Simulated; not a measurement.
**How many bands does the GW gap of As2O3 (layers cut from the bulk crystal) need?**

Aim: see how the G0W0 gap of As2O3 (layers cut from the bulk crystal) on PBE moves with empty bands and screening cutoff, and what each rung costs.

Program: an electronic-structure code. Level of theory: G0W0 on PBE, plane waves, PAW; PAW set soft_1. Results are calculated unless marked as measured.

### Step 1. The starting structure

The cell holds 10 atoms: 4 As and 6 O. Its edges and angles: a = 8.198 Å, b = 4.633 Å, c = 27.500 Å, α = 90.0°, β = 90.0°, γ = 90.0°. It derives from As2O3. Vacuum lies along c.

The structure was relaxed with PBE-D3(BJ). The runs that relaxed it are not among those shown. The Coulomb interaction is cut off across the vacuum.

### Step 2. 117 empty bands, screening to 13.5 eV

G0W0 replaces the xc potential by the self-energy, built once from these orbitals. Only a window of levels is corrected, while the sums run over the empty bands that the input names. This step takes PAW set soft_1 files.

The input, input.yaml:

```yaml
crystal:
  lattice:
    - [8.1980617427, 0.0, 0.0]
    - [0.0, 4.6331604154, 0.0]
    - [0.0, 0.0, 27.5]
  atoms:
    - { symbol: As, position: [0.9488585747, 0.2116722287, 0.4605879361] }
    - { symbol: O, position: [0.1648331314, 0.1516713201, 0.4609818507] }
    - { symbol: O, position: [0.8767442571, 0.8543001916, 0.4772318973] }
    - { symbol: As, position: [0.5269212276, 0.6654446522, 0.4830646808] }
    - { symbol: O, position: [0.4713714786, 0.0441316074, 0.4865871323] }
    - { symbol: O, position: [0.3421023774, 0.5441316074, 0.5134128677] }
    - { symbol: As, position: [0.2865526284, 0.1654446522, 0.5169353192] }
    - { symbol: O, position: [0.9367295989, 0.3543001916, 0.5227681027] }
    - { symbol: O, position: [0.6486407246, 0.6516713201, 0.5390181493] }
    - { symbol: As, position: [0.8646152813, 0.7116722287, 0.5394120639] }
  periodic: [true, true, false]
kpoints:
  mp_grid: { grid: [2, 4, 1] }
hamiltonian:
  xc: pbe
  pseudopotentials: { kind: paw, paw: { folder: soft_1 } }
scf:
  occupations: { method: fixed }
gw:
  n_empty_bands: 117
  ecut_chi: 13.5
  qp_bands: [v3, c3]
  qp_kpoints: band_edges
  screening: { model: contour_deformation }
```

Command:

```
$ dft run input.yaml --threads 4 --pin off --max-ram 17510MiB --backend cpu --events-out ev --progress --plain --runs-dir out
```

Numbers of over 12 decimals in the logs are rounded to 6 here.

The log of the run:

```text
Engine: dft, aarch64-unknown-linux-gnu
Pseudopotentials: kind: paw
Pseudopotential: As, paw, valence charge 15, recommended cutoff 420 eV (normal), soft_1/As.paw
Pseudopotential: O, paw, valence charge 6, recommended cutoff 420 eV (normal), soft_1/O.paw
Functional definition: PBE
  parameter kappa = 0.804
  parameter beta = 0.066725
  exchange = pbe_x(kappa = kappa, mu = beta*pi^2/3)
  correlation = pbe_c(beta = beta)
Crystal: 10 atoms, lattice volume = 1044.531 Å³
Basis set: ecut = 420 eV, 20439 PW (Γ)
Bands: 58, of which v1, the nominal top of the filled ones, is band 48 counted from 1 (47 counted from 0)
Symmetry: 2 space group operations
Space group: P21 (ITA 4), of the structure as read, at distance tolerance 1.0e-4 Å
k-points: 6 of 8 (time reversal used)
Non-local potential: As, projectors of the file, l = 0: 2, l = 1: 2, l = 2: 3, l = 3: 1
Non-local potential: O, projectors of the file, l = 0: 2, l = 1: 2, l = 2: 1
PAW form: soft (Blöchl's): semilocal exchange-correlation on the pseudo side does not see the compensation charge
PAW one-centre angular grid: As, 590 points (default); XC on 64 Gauss nodes
PAW one-centre angular grid: O, 110 points (default); XC on 64 Gauss nodes
Initial density: superposition of atomic densities (neutral atoms: chi_scale 0, normalization atom)
Initial wavefunctions: pseudopotential atomic-orbital guess
Functional: x = pbe(κ = 0.804, μ = 0.219515), c = pbe(β = 0.066725)
SCF iter   1: F=—  HF=-22835.692923 eV  |F-HF|=—  |Δ(HF+E_count)|=         —  Δρ=5.79e-2  dr2=3.52e1  ethr=3.10e-3  ⟨swp⟩=6.0  Hψ=1233  notcnv=0  defer=39
preconditioner: auto → Resta (q_TF=auto, 1.833 Å⁻¹)  ε∞=1.5  [insulator: Δε(μ)=5.175 eV  Ē_g=10.799 eV  n_scr=122 (ndim 8)  ℏωp=7.6 eV  f_vac=0.803  ε∞_Penn≈1.5  vacuum switching on, ρ_ref=8.5e-3 e/Å³]
SCF iter   2: F=—  HF=-22828.616460 eV  |F-HF|=—  |Δ(HF+E_count)|=    7.08e0  Δρ=3.85e-2  dr2=9.60e0  ethr=3.10e-3  ⟨swp⟩=4.0  Hψ=773  notcnv=0  defer=44
SCF iter   3: F=—  HF=-22826.376851 eV  |F-HF|=—  |Δ(HF+E_count)|=    2.24e0  Δρ=9.13e-3  dr2=5.00e-1  ethr=3.10e-3  ⟨swp⟩=3.0  Hψ=636  notcnv=0  defer=46
SCF iter   4: F=—  HF=-22826.338763 eV  |F-HF|=—  |Δ(HF+E_count)|=   3.81e-2  Δρ=4.36e-3  dr2=1.96e-1  ethr=5.21e-4  ⟨swp⟩=3.0  Hψ=608  notcnv=0  defer=47
SCF iter   5: F=—  HF=-22826.302610 eV  |F-HF|=—  |Δ(HF+E_count)|=   3.62e-2  Δρ=1.56e-3  dr2=2.37e-2  ethr=2.04e-4  ⟨swp⟩=3.0  Hψ=532  notcnv=0  defer=48
SCF iter   6: F=—  HF=-22826.297812 eV  |F-HF|=—  |Δ(HF+E_count)|=   4.80e-3  Δρ=3.56e-4  dr2=7.36e-4  ethr=2.47e-5  ⟨swp⟩=2.3  Hψ=496  notcnv=0  defer=48
SCF iter   7: F=—  HF=-22826.298110 eV  |F-HF|=—  |Δ(HF+E_count)|=   2.98e-4  Δρ=2.95e-4  dr2=7.97e-4  ethr=7.66e-7  ⟨swp⟩=3.0  Hψ=618  notcnv=0  defer=48
SCF iter   8: F=—  HF=-22826.297983 eV  |F-HF|=—  |Δ(HF+E_count)|=   1.27e-4  Δρ=4.54e-5  dr2=2.14e-5  ethr=7.66e-7  ⟨swp⟩=2.0  Hψ=472  notcnv=0  defer=48
SCF iter   9: F=—  HF=-22826.297984 eV  |F-HF|=—  |Δ(HF+E_count)|=   9.21e-7  Δρ=1.75e-5  dr2=2.42e-6  ethr=2.23e-8  ⟨swp⟩=2.3  Hψ=508  notcnv=0  defer=43
SCF iter  10: F=-22826.297984 eV  HF=-22826.297984 eV  |F-HF|=1.05e-8  |Δ(HF+E_count)|=   2.27e-7  Δρ=2.97e-6  dr2=7.57e-8  ethr=1.04e-10  ⟨swp⟩=16.0  Hψ=2011  notcnv=0
SCF 1 converged in 10 iterations: F = -22826.297984 eV  dr2 = 7.57e-8
  greatest PAW one-centre occupation: 1.000 electrons in one spin orbital (limit 2), on the As atom at site 9 (counted from 0), in its partial waves of l = 2
NSCF: frozen V_eff on 6 k-points
G₀W₀ screening: q 1/6
[... further progress lines ...]
SCF converged after 10 iterations
Free energy (F): -22826.297984 eV
Harris-Foulkes:  -22826.297984 eV  (|F-HF|=1.05e-8)
Internal energy: -22826.297984 eV  (E = F + TS)
E sigma→0 (E₀):  -22826.297984 eV
Fermi energy:    -6.189208 eV
--- Per-component energies (eV) ---
  E_band       = -2406.720110
  E_kinetic    = 1391.647263
  E_local      = -140120.351054  (includes V_loc(G=0)·N_el)
  E_nonlocal   = -1250.023042
  E_hartree    = 69561.319458
  E_xc         = -705.292020
  E_vxc        = -834.951703  (∫ρ·V_xc dr)
  E_paw        = -9033.892548  (= ΣΔE_a)
  E_vpaw       = -715.717103  (= ΣTr[D̂ρ^β])
  E_aug_tail   = 0.004536  (compensation charges beyond the density's cutoff)
  E_ewald      = 57330.289422
  E_smearing   = -0.000000  (= −TS)
  E_closure    = -0.000000  (closes the sum)
  Σ components = -22826.297984   (vs F -22826.297984, Δ=0.00e0)
--- Band table (eV; the first three rows and the last of 6) ---
  k-point 0: bands = [... 44 lower, -7.4166, -7.0291, -6.8967, -6.1892, -2.1111, -1.8089 (-1.8089°), -1.6237 (-1.6237°), -1.1084 (-1.1084°), ... 6 higher]
  k-point 1: bands = [... 44 lower, -7.3643, -7.2366, -6.9513, -6.4594, -1.8741, -1.8707, -1.5879, -1.2889 (-1.2889°), ... 6 higher]
  k-point 2: bands = [... 44 lower, -7.4927, -7.4927, -6.7849, -6.7849, -1.7918, -1.7918, -1.5530, -1.5530, ... 6 higher]
  k-point 5: bands = [... 44 lower, -7.3173, -7.3173, -6.7871, -6.7871, -1.9957, -1.9957, -1.6361, -1.6361, ... 6 higher]
  ° read free of the cell's end (the report's vacuum.weakly_bound_levels)
--- G₀W₀: contour deformation, 5 samples at zero and on the imaginary axis and 1 off it, 8 q-points, 117 empty bands' worth ---
  eigenvalues of the whole cell's RPA ε∞ on this k-mesh (on a slab, of 1 + 4πα/V) = 1.1103, 1.4664, 1.4683; static W/v taken at q = 0 is 0.785867
  bands read: the sum over 165 bands ends inside a degenerate multiplet in 2 slots, whose members it reads at an even weight; the widest, k=2: bands 165 to 166 (counted from 1) at 1/2 each
  gw.qp_kpoints: band_edges: 6 of 6 stored k-points solved, in 1 pass; an edge of the gap read off the rows below is read off those points alone
    ik  band        ε_KS         Σx   Σc(E_QP)       V_xc       Z   E_QP_lin       E_QP  E_QP is
     0    46     -7.0291   -24.6014     3.3182   -19.5633  0.8027    -8.8107    -8.7490  root
     0    47     -6.8967   -22.1519     2.5481   -18.3186  0.8179    -8.2102    -8.1818  root
     0    48     -6.1892   -22.4462     2.4193   -18.7552  0.8222    -7.4863    -7.4608  root
     0    49     -2.1111    -8.5916    -2.3011   -12.9036  0.8435    -0.0317    -0.1001  root
     0    50     -1.8089    -8.9696    -2.4612   -13.5242  0.8397     0.3615     0.2845  root
     0    51     -1.6237    -9.4903    -2.6259   -14.3980  0.8337     0.7572     0.6580  root
     1    46     -7.2366   -22.5833     2.8378   -18.2983  0.8101    -8.7242    -8.6838  root
     1    47     -6.9513   -23.1798     2.8904   -18.8080  0.8107    -8.4742    -8.4328  root
     1    48     -6.4594   -22.3542     2.4970   -18.5568  0.8191    -7.7879    -7.7597  root
     1    49     -1.8741    -8.7466    -2.3280   -13.0325  0.8411     0.1505     0.0838  root
     1    50     -1.8707    -9.6830    -2.4984   -14.2862  0.8373     0.3102     0.2341  root
     1    51     -1.5879    -8.9584    -2.5416   -13.6706  0.8374     0.6698     0.5827  root
     2    46     -7.4927   -25.2093     3.6503   -19.7234  0.7948    -9.4061    -9.3284  root
     2    47     -6.7849   -22.6388     2.6995   -18.5477  0.8142    -8.2113    -8.1765  root
     2    48     -6.7849   -22.6388     2.6995   -18.5477  0.8142    -8.2113    -8.1765  root
     2    49     -1.7918    -9.7050    -2.4621   -14.1783  0.8361     0.2896     0.2194  root
     2    50     -1.7918    -9.7050    -2.4621   -14.1783  0.8361     0.2896     0.2194  root
     2    51     -1.5530    -9.1090    -2.4539   -13.5021  0.8358     0.4538     0.3862  root
     3    46     -7.3314   -26.1795     3.8844   -20.3152  0.7915    -9.4051    -9.3113  root
     3    47     -6.6887   -21.6316     2.3574   -18.0429  0.8221    -7.9446    -7.9200  root
     3    48     -6.2455   -22.5618     2.4636   -18.8466  0.8208    -7.5222    -7.4971  root
     3    49     -2.2183    -8.8025    -2.3435   -13.2302  0.8421    -0.0606    -0.1341  root
     3    50     -2.1908    -8.7236    -2.4653   -13.2334  0.8412    -0.0773    -0.1462  root
     3    51     -1.2851    -9.5670    -2.5662   -14.2391  0.8314     0.9064     0.8208  root
[...]
4    50     -1.9987    -9.0228    -2.4069   -13.4264  0.8384     0.0660    -0.0020  root
     4    51     -1.8372    -8.9886    -2.4858   -13.5917  0.8396     0.3583     0.2800  root
     5    46     -7.3173   -24.9349     3.4894   -19.6518  0.7983    -9.1824    -9.1110  root
     5    47     -6.7871   -22.8189     2.7586   -18.6279  0.8136    -8.2569    -8.2195  root
     5    48     -6.7871   -22.8189     2.7586   -18.6279  0.8136    -8.2569    -8.2195  root
     5    49     -1.9957    -9.1613    -2.4714   -13.5896  0.8385     0.0244    -0.0388  root
     5    50     -1.9957    -9.1613    -2.4714   -13.5896  0.8385     0.0244    -0.0388  root
     5    51     -1.6361    -9.4643    -2.4552   -13.9079  0.8359     0.4237     0.3523  root
```

Wall time 82 s (4 threads of Arm Neoverse V1, shared host); peak memory 3.3 GiB; 5.3 min of CPU time.

In the SCF lines HF is the Harris–Foulkes energy and dr2 the Hartree energy of the density residual, in eV; the loop may stop once dr2 is under the threshold and the program's other checks hold. Hψ counts applications of the Hamiltonian.

This step gave:

```
bands summed                                 : 165
plane waves in the screening matrix          : 123
q-points in the mesh                         : 8
G0W0 gap on the mesh                         : 7.315 eV
k of the valence top                         : 0, 0, 0
k of the conduction bottom                   : -0.5, 0, 0
starting gap on the mesh                     : 3.971 eV
Z at the valence top                         : 0.8222
Z at the conduction bottom                   : 0.8412
least direct G0W0 gap on the computed points : 7.351 eV
```

The gap on the mesh goes from 3.97 eV to 7.31 eV, a correction of +3.34 eV, though a band edge has moved to another state.

### Step 3. 332 empty bands, screening to 27 eV

Another rung: the empty bands reach about as high as the screening cutoff, so the two stay in balance.

input.yaml: that of step 2 with these lines changed.

```diff
@@ -25,4 +25,4 @@
 gw:
-  n_empty_bands: 117
-  ecut_chi: 13.5
+  n_empty_bands: 332
+  ecut_chi: 27.0
   qp_bands: [v3, c3]
```

The log of the run:

```text
[...]
Crystal: 10 atoms, lattice volume = 1044.531 Å³
Basis set: ecut = 420 eV, 20439 PW (Γ)
Bands: 58, of which v1, the nominal top of the filled ones, is band 48 counted from 1 (47 counted from 0)
Symmetry: 2 space group operations
[...]
k-points: 6 of 8 (time reversal used)
[...]
SCF iter   1: F=—  HF=-22835.692923 eV  |F-HF|=—  |Δ(HF+E_count)|=         —  Δρ=5.79e-2  dr2=3.52e1  ethr=3.10e-3  ⟨swp⟩=6.0  Hψ=1233  notcnv=0  defer=39
[...]
SCF iter  10: F=-22826.297984 eV  HF=-22826.297984 eV  |F-HF|=1.05e-8  |Δ(HF+E_count)|=   2.27e-7  Δρ=2.97e-6  dr2=7.57e-8  ethr=1.04e-10  ⟨swp⟩=16.0  Hψ=2011  notcnv=0
SCF 1 converged in 10 iterations: F = -22826.297984 eV  dr2 = 7.57e-8
[...]
NSCF: frozen V_eff on 6 k-points
G₀W₀ screening: q 1/6
[... further progress lines ...]
SCF converged after 10 iterations
Free energy (F): -22826.297984 eV
[...]
Internal energy: -22826.297984 eV  (E = F + TS)
E sigma→0 (E₀):  -22826.297984 eV
Fermi energy:    -6.189208 eV
[...]
--- Band table (eV; the first three rows and the last of 6) ---
  k-point 0: bands = [... 44 lower, -7.4166, -7.0291, -6.8967, -6.1892, -2.1111, -1.8089 (-1.8089°), -1.6237 (-1.6237°), -1.1084 (-1.1084°), ... 6 higher]
  k-point 1: bands = [... 44 lower, -7.3643, -7.2366, -6.9513, -6.4594, -1.8741, -1.8707, -1.5879, -1.2889 (-1.2889°), ... 6 higher]
  k-point 2: bands = [... 44 lower, -7.4927, -7.4927, -6.7849, -6.7849, -1.7918, -1.7918, -1.5530, -1.5530, ... 6 higher]
  k-point 5: bands = [... 44 lower, -7.3173, -7.3173, -6.7871, -6.7871, -1.9957, -1.9957, -1.6361, -1.6361, ... 6 higher]
  ° read free of the cell's end (the report's vacuum.weakly_bound_levels)
[...]
0    46     -7.0291   -24.6014     3.7619   -19.5633  0.7789    -8.3368    -8.3053  root
     0    47     -6.8967   -22.1519     2.7567   -18.3186  0.7971    -7.9921    -7.9732  root
     0    48     -6.1892   -22.4462     2.6474   -18.7552  0.8009    -7.2489    -7.2327  root
     0    49     -2.1111    -8.5916    -2.5337   -12.9036  0.8326    -0.2843    -0.3327  root
     0    50     -1.8089    -8.9696    -2.7373   -13.5242  0.8287     0.0609     0.0083  root
     0    51     -1.6237    -9.4903    -2.9439   -14.3980  0.8217     0.4054     0.3401  root
     1    46     -7.2366   -22.5833     3.1084   -18.2983  0.7888    -8.4384    -8.4132  root
     1    47     -6.9513   -23.1798     3.2045   -18.8080  0.7887    -8.1428    -8.1186  root
[...]
5    48     -6.7871   -22.8189     3.0427   -18.6279  0.7919    -7.9580    -7.9353  root
     5    49     -1.9957    -9.1613    -2.7101   -13.5896  0.8282    -0.2334    -0.2775  root
     5    50     -1.9957    -9.1613    -2.7101   -13.5896  0.8282    -0.2334    -0.2775  root
     5    51     -1.6361    -9.4643    -2.6561   -13.9079  0.8252     0.2039     0.1514  root
```

Wall time 3.7 min (4 threads); peak memory 7.4 GiB.

Numbers from this step:

```yaml
bands_summed: 380
plane_waves_in_the_screening_matrix: 307
q_points_in_the_mesh: 8
g0w0_gap_on_the_mesh: 6.810 eV
k_of_the_valence_top: 0, 0, 0
k_of_the_conduction_bottom: -0.5, 0, 0
starting_gap_on_the_mesh: 3.971 eV
z_at_the_valence_top: 0.8009
z_at_the_conduction_bottom: 0.8310
least_direct_g0w0_gap_on_the_computed_points: 6.856 eV
```

Against the run with 2×4×1 mesh, 117 empty bands, screening to 13.5 eV, PAW set soft_1 files, the gap moves by −0.50 eV.

(Part 1 of 2 ends here.)

[Paths, hosts, dates, memory and timing lines, banners, echoed tables and standing remarks are left out of the program output.]

[Logs are printed without paths, hosts, clocks, repeated set-up lines and the standing remarks that a program may print on its own settings, such as how far it seeks lower states.]

[Runs of the session that timed out or met a known fault of the program may be left out.]

[Cells called generated may have been cut or substituted from an entry of the Crystallography Open Database or the Materials Project.]

[Hosts, paths, dates, database ids (printed as entryN), source tags and the programs' standing remarks are cut or masked in the printed files.]
